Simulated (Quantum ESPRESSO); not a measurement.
# Collinear magnetic orders of CuWO4 with Quantum ESPRESSO

Wanted: the moments of CuWO4 and the energy of each order that was tried.

Main program and level: Quantum ESPRESSO 7.5; PBEsol; plane waves with GBRV 1.5 PBEsol potentials, no spin-orbit coupling.

## Step 1: Starting point

The cell holds 12 atoms: 2 Cu, 2 W and 8 O. Its edges and angles: a = 4.696 Å, b = 4.874 Å, c = 5.829 Å, α = 88.4°, β = 82.8°, γ = 87.6°.

The cell comes from the Crystallography Open Database.

## Step 2: Run 1, typed as ferro ++

The signs are those of the starting moments on the seeded atoms, the atoms that are given a moment.

The input, pw.in:

```
&CONTROL
  calculation = 'scf'
  prefix = 'pwscf'
  outdir = './tmp'
  pseudo_dir = './pseudo'
  disk_io = 'nowf'
/
&SYSTEM
  ibrav = 0
  nat = 12
  ntyp = 3
  ecutwfc = 40
  ecutrho = 280
  nbnd = 74
  occupations = 'smearing'
  smearing = 'fd'
  degauss = 0.00367493
  nspin = 2
  starting_magnetization(1) = 0.0526
  starting_magnetization(2) = 0
  starting_magnetization(3) = 0
/
&ELECTRONS
  conv_thr = 2.4d-08
  electron_maxstep = 150
  mixing_beta = 0.3
/
ATOMIC_SPECIES
Cu     63.5460 cu_pbesol_v1.2.uspp.F.UPF
W     183.8400 w_pbesol_v1.2.uspp.F.UPF
O      15.9990 o_pbesol_v1.2.uspp.F.UPF
CELL_PARAMETERS angstrom
   4.6964000000    0.0000000000    0.0000000000
   0.2074845662    4.8691813598    0.0000000000
   0.7315390857    0.1347758051    5.7810405412
ATOMIC_POSITIONS crystal
Cu      0.4962000000    0.7638000000    0.6621000000
Cu      0.5038000000    0.2362000000    0.3379000000
W       0.0166000000    0.7330000000    0.1745000000
W       0.9834000000    0.2670000000    0.8255000000
O       0.2481000000    0.5829000000    0.3556000000
O       0.7519000000    0.4171000000    0.6444000000
O       0.2243000000    0.5676000000    0.8769000000
O       0.7757000000    0.4324000000    0.1231000000
O       0.7293000000    0.9044000000    0.3859000000
O       0.2707000000    0.0956000000    0.6141000000
O       0.7845000000    0.9488000000    0.9036000000
O       0.2155000000    0.0512000000    0.0964000000
K_POINTS automatic
4 4 4 0 0 0
```

Started as:

```bash
$ OMP_NUM_THREADS=1 mpirun -n 4 pw.x -nk 4 -in pw.in > pw.out
```

Output:

```text
Program PWSCF v.7.5 starts

     Message from routine setup:
     using ibrav=0 with symmetry is DISCOURAGED, use correct ibrav instead

     K-points division:     npool     =       4
     Subspace diagonalization in iterative solution of the eigenvalue problem:

     G-vector sticks info
     --------------------
     sticks:   dense  smooth     PW     G-vecs:    dense   smooth      PW
     Sum        1821    1039    307                70665    30509    4859

     Using Slab Decomposition

     bravais-lattice index     =            0
     lattice parameter (alat)  =       8.8749  a.u.
     unit-cell volume          =     892.1208 (a.u.)^3
     number of atoms/cell      =           12
     number of atomic types    =            3
     number of electrons       =       114.00
     number of Kohn-Sham states=           74
     kinetic-energy cutoff     =      40.0000  Ry
     charge density cutoff     =     280.0000  Ry
     scf convergence threshold =      2.4E-08
     mixing beta               =       0.3000
     number of iterations used =            8  plain     mixing
     Exchange-correlation= SLA  PW   PSX  PSC
                           (   1   4  10   8   0   0   0)

     celldm(1)=   8.874910  celldm(2)=   0.000000  celldm(3)=   0.000000
     celldm(4)=   0.000000  celldm(5)=   0.000000  celldm(6)=   0.000000

     crystal axes: (cart. coord. in units of alat)
               a(1) = (   1.000000   0.000000   0.000000 )
               a(2) = (   0.044179   1.036790   0.000000 )
               a(3) = (   0.155766   0.028698   1.230951 )

     reciprocal axes: (cart. coord. in units 2 pi/alat)
               b(1) = (  1.000000 -0.042612 -0.125548 )
               b(2) = (  0.000000  0.964515 -0.022486 )
               b(3) = (  0.000000  0.000000  0.812380 )

     PseudoPot. # 1 for Cu read from file:
     cu_pbesol_v1.2.uspp.F.UPF
     Pseudo is Ultrasoft + core correction, Zval = 19.0
     Generated by new atomic code, or converted to UPF format
     Using radial grid of  867 points,  6 beta functions with:
                l(1) =   0
                l(2) =   0
                l(3) =   1
                l(4) =   1
                l(5) =   2
                l(6) =   2
     Q(r) pseudized with  8 coefficients,  rinner =    1.150   1.150   1.150
                                                       1.150   1.150

     PseudoPot. # 2 for W  read from file:
     w_pbesol_v1.2.uspp.F.UPF
     Pseudo is Ultrasoft + core correction, Zval = 14.0
     Generated by new atomic code, or converted to UPF format
     Using radial grid of  923 points,  8 beta functions with:
                l(1) =   0
                l(2) =   0
                l(3) =   0
                l(4) =   1
                l(5) =   1
                l(6) =   2
                l(7) =   2
                l(8) =   3
     Q(r) pseudized with  6 coefficients,  rinner =    1.350   1.350   1.350
                                                       1.350   1.350   1.350
                                                       1.350

     PseudoPot. # 3 for O  read from file:
     o_pbesol_v1.2.uspp.F.UPF
     Pseudo is Ultrasoft + core correction, Zval =  6.0
     Generated by new atomic code, or converted to UPF format
     Using radial grid of  737 points,  5 beta functions with:
                l(1) =   0
                l(2) =   0
                l(3) =   1
                l(4) =   1
                l(5) =   2
     Q(r) pseudized with  8 coefficients,  rinner =    0.900   0.900   0.900
                                                       0.900   0.900

     atomic species   valence    mass     pseudopotential
     Cu               19.00    63.54600     Cu( 1.00)
     W                14.00   183.84000     W ( 1.00)
     O                 6.00    15.99900     O ( 1.00)

     Starting magnetic structure
     atomic species   magnetization
     Cu              0.053
     W               0.000
     O               0.000

      2 Sym. Ops., with inversion, found

   Cartesian axes

     site n.     atom                  positions (alat units)
         1        Cu     tau(   1) = (   0.6330769   0.8109011   0.8150130  )
         2        Cu     tau(   2) = (   0.5668685   0.2545868   0.4159385  )
         3        W      tau(   3) = (   0.0761647   0.7649749   0.2148010  )
         4        W      tau(   4) = (   1.1237807   0.3005129   1.0161504  )
         5        O      tau(   5) = (   0.3292426   0.6145499   0.4377263  )
         6        O      tau(   6) = (   0.8707028   0.4509380   0.7932251  )
         7        O      tau(   7) = (   0.3859674   0.6136471   1.0794214  )
         8        O      tau(   8) = (   0.8139780   0.4518408   0.1515301  )
         9        O      tau(   9) = (   0.8293660   0.9487475   0.4750242  )
        10        O      tau(  10) = (   0.3705794   0.1167404   0.7559273  )
        11        O      tau(  11) = (   0.9671676   1.0096377   1.1122878  )
        12        O      tau(  12) = (   0.2327778   0.0558501   0.1186637  )

     number of k points=    36  Fermi-Dirac smearing, width (Ry)=  0.0037
                       cart. coord. in units 2pi/alat
        k(    1) = (   0.0000000   0.0000000   0.0000000), wk =   0.0156250
        k(    2) = (   0.0000000   0.0000000   0.2030949), wk =   0.0312500
        k(    3) = (   0.0000000   0.0000000  -0.4061899), wk =   0.0156250
        k(    4) = (   0.0000000   0.2411288  -0.0056215), wk =   0.0312500
        k(    5) = (   0.0000000   0.2411288   0.1974734), wk =   0.0312500
        [... 31 further k-points ...]

     Dense  grid:    70665 G-vectors     FFT dimensions: (  48,  50,  60)

     Smooth grid:    30509 G-vectors     FFT dimensions: (  36,  40,  45)

     Check: negative core charge=   -0.000002
     Generating pointlists ...
     new r_m :   0.1694 (alat units)  1.5030 (a.u.) for type    1
     new r_m :   0.1523 (alat units)  1.3519 (a.u.) for type    2
     new r_m :   0.1523 (alat units)  1.3519 (a.u.) for type    3

     Initial potential from superposition of free atoms

     starting charge     111.7994, renormalised to     114.0000

     negative rho (up, down):  6.400E-02 6.400E-02
     Starting wfcs are   84 randomized atomic wfcs

     Self-consistent Calculation

     iteration #  1     ecut=    40.00 Ry     beta= 0.30
     Davidson diagonalization with overlap
     ethr =  1.00E-02,  avg # of iterations =  2.2

     negative rho (up, down):  6.284E-02 6.283E-02

     total energy              =   -1382.07198266 Ry
     estimated scf accuracy    <       4.96317142 Ry

     total magnetization       =     1.51 Bohr mag/cell
     absolute magnetization    =     1.54 Bohr mag/cell

     iteration #  2     ecut=    40.00 Ry     beta= 0.30
     Davidson diagonalization with overlap
     ethr =  4.35E-03,  avg # of iterations =  2.0

     negative rho (up, down):  6.347E-02 6.348E-02

     total energy              =   -1382.92568921 Ry
     estimated scf accuracy    <       0.98374372 Ry

     total magnetization       =     1.56 Bohr mag/cell
     absolute magnetization    =     1.62 Bohr mag/cell

     iteration #  3     ecut=    40.00 Ry     beta= 0.30
     Davidson diagonalization with overlap
     ethr =  8.63E-04,  avg # of iterations =  1.8

     negative rho (up, down):  6.357E-02 6.359E-02

     total energy              =   -1383.10344519 Ry
     estimated scf accuracy    <       0.30322927 Ry

     total magnetization       =     1.22 Bohr mag/cell
     absolute magnetization    =     1.27 Bohr mag/cell

     [... further iterations left out ...]

     iteration # 13     ecut=    40.00 Ry     beta= 0.30
     Davidson diagonalization with overlap
     ethr =  1.51E-09,  avg # of iterations =  3.3

     negative rho (up, down):  6.398E-02 6.400E-02

     total energy              =   -1383.12906667 Ry
     estimated scf accuracy    <       0.00000077 Ry

     total magnetization       =     1.89 Bohr mag/cell
     absolute magnetization    =     2.00 Bohr mag/cell

     iteration # 14     ecut=    40.00 Ry     beta= 0.30
     Davidson diagonalization with overlap
     ethr =  6.75E-10,  avg # of iterations =  1.5

     negative rho (up, down):  6.398E-02 6.400E-02

     total energy              =   -1383.12906673 Ry
     estimated scf accuracy    <       0.00000040 Ry

     total magnetization       =     1.89 Bohr mag/cell
     absolute magnetization    =     2.00 Bohr mag/cell

     iteration # 15     ecut=    40.00 Ry     beta= 0.30
     Davidson diagonalization with overlap
     ethr =  3.51E-10,  avg # of iterations =  2.0

     negative rho (up, down):  6.398E-02 6.400E-02

     total energy              =   -1383.12906687 Ry
     estimated scf accuracy    <       0.00000008 Ry

     total magnetization       =     1.89 Bohr mag/cell
     absolute magnetization    =     2.00 Bohr mag/cell

     iteration # 16     ecut=    40.00 Ry     beta= 0.30
     Davidson diagonalization with overlap
     ethr =  7.38E-11,  avg # of iterations =  2.2

     negative rho (up, down):  6.398E-02 6.400E-02

     Magnetic moment per site  (integrated on atomic sphere of radius R)
     atom   1 (R=0.169)  charge= 16.3345  magn=  0.5909
     atom   2 (R=0.169)  charge= 16.3345  magn=  0.5909
     atom   3 (R=0.152)  charge=  7.4035  magn=  0.0063
     atom   4 (R=0.152)  charge=  7.4035  magn=  0.0063
     atom   5 (R=0.152)  charge=  4.8287  magn=  0.0574
     atom   6 (R=0.152)  charge=  4.8287  magn=  0.0574
     atom   7 (R=0.152)  charge=  4.8329  magn=  0.0614
     atom   8 (R=0.152)  charge=  4.8329  magn=  0.0614
     atom   9 (R=0.152)  charge=  4.7993  magn=  0.1416
     atom  10 (R=0.152)  charge=  4.7993  magn=  0.1416
     atom  11 (R=0.152)  charge=  4.7884  magn=  0.0370
     atom  12 (R=0.152)  charge=  4.7884  magn=  0.0370

     End of self-consistent calculation

     [... lines left out ...]
     the Fermi energy is     9.9693 ev

!    total energy              =   -1383.12906690 Ry
     estimated scf accuracy    <       0.00000002 Ry
     smearing contrib. (-TS)   =      -0.00149343 Ry
     internal energy E=F+TS    =   -1383.12757347 Ry

     The total energy is F=E-TS. E is the sum of the following terms:
     one-electron contribution =    -857.82021068 Ry
     hartree contribution      =     485.58323847 Ry
     xc contribution           =    -215.98174969 Ry
     ewald contribution        =    -794.90885157 Ry

     total magnetization       =     1.89 Bohr mag/cell
     absolute magnetization    =     2.00 Bohr mag/cell

     convergence has been achieved in  16 iterations

=------------------------------------------------------------------------------=
   JOB DONE.
=------------------------------------------------------------------------------=
```

The job ended after 69 s (4 MPI ranks of AMD EPYC 9R45, shared host; peak memory 0.95 GiB; 4.6 min of CPU time).

Spin moment in the atom's sphere by atom:

```tsv
atom	spin moment in the atom's sphere (μB)
Cu1	0.591
Cu2	0.591
W3	0.006
W4	0.006
O5	0.057
O6	0.057
O7	0.061
O8	0.061
O9	0.142
O10	0.142
O11	0.037
O12	0.037
```

This step gave:

```yaml
smearing_term_ts: 0.02032 eV
magnetization: 1.889 μB
absolute_magnetization: 2.004 μB
final_state: ferromagnetic
```

Spin density in the ab plane at fractional z = 0.356, with atoms of Cu and O within 0.2 Å of it.

Ten even steps from '0' (0.0 e/Å³) to '9' (1.9 e/Å³), each cell a mean:
```
00000000001000
00000000000000
00000000000000
00000000000000
00000000000000
00000000000000
00000000000000
00000000000000
00000000000000
00000042000000
00000069200000
00000024200000
00000000000000
00000000000000
```
Columns run along a (4.7 Å), rows up along b (4.9 Å). Atoms in or near the plane, at fractional coordinates: Cu at (0.50, 0.24), O at (0.25, 0.58), O at (0.73, 0.90).

Valence density in the ab plane at fractional z = 0.356, with atoms of Cu and O within 0.2 Å of it. It is the smooth field of the valence electrons, not physical close to the nuclei.

Values in e/Å³, 14 rows by 14 columns, each cell a mean:
```
 0  0  0  0  0  0  0  0  1  4  6  4  1  0
 0  0  0  0  0  0  0  0  1  4  6  4  2  1
 0  0  0  0  0  0  0  0  1  2  3  2  1  1
 0  1  1  1  1  0  0  0  0  0  1  1  0  0
 1  1  3  4  3  1  0  0  0  0  0  0  0  0
 0  1  4  7  6  2  0  0  0  0  0  0  0  0
 0  1  2  5  4  2  0  0  0  0  0  0  0  0
 0  0  1  1  1  1  0  0  0  0  0  0  0  0
 0  0  0  0  0  1  2  2  1  0  0  0  0  0
 0  0  0  0  0  2 14 23  8  1  0  0  0  0
 0  0  0  0  0  4 27 51 16  2  0  0  0  0
 0  0  0  0  0  2 10 18  6  1  0  0  0  0
 0  0  0  0  0  0  1  2  1  1  1  0  0  0
 0  0  0  0  0  0  0  0  1  2  2  1  1  0
```
Columns run along a (4.7 Å), rows up along b (4.9 Å). Atoms in or near the plane, at fractional coordinates: Cu at (0.50, 0.24), O at (0.25, 0.58), O at (0.73, 0.90).

(Continued in part 2 of 2.)

[Logs and program files are shortened in this print: banners, set-up blocks, solver, clock and traceback lines can be left out without a mark of their own.]

[Logs are printed without paths, hosts, clocks, repeated set-up lines and the standing remarks that a program may print on its own settings, such as how far it seeks lower states.]

[Hosts, paths, dates, database ids (printed as entryN), source tags and the programs' standing remarks are cut or masked in the printed files.]

[Where a cell is said to come from a database of computed structures, the database is the Materials Project.]
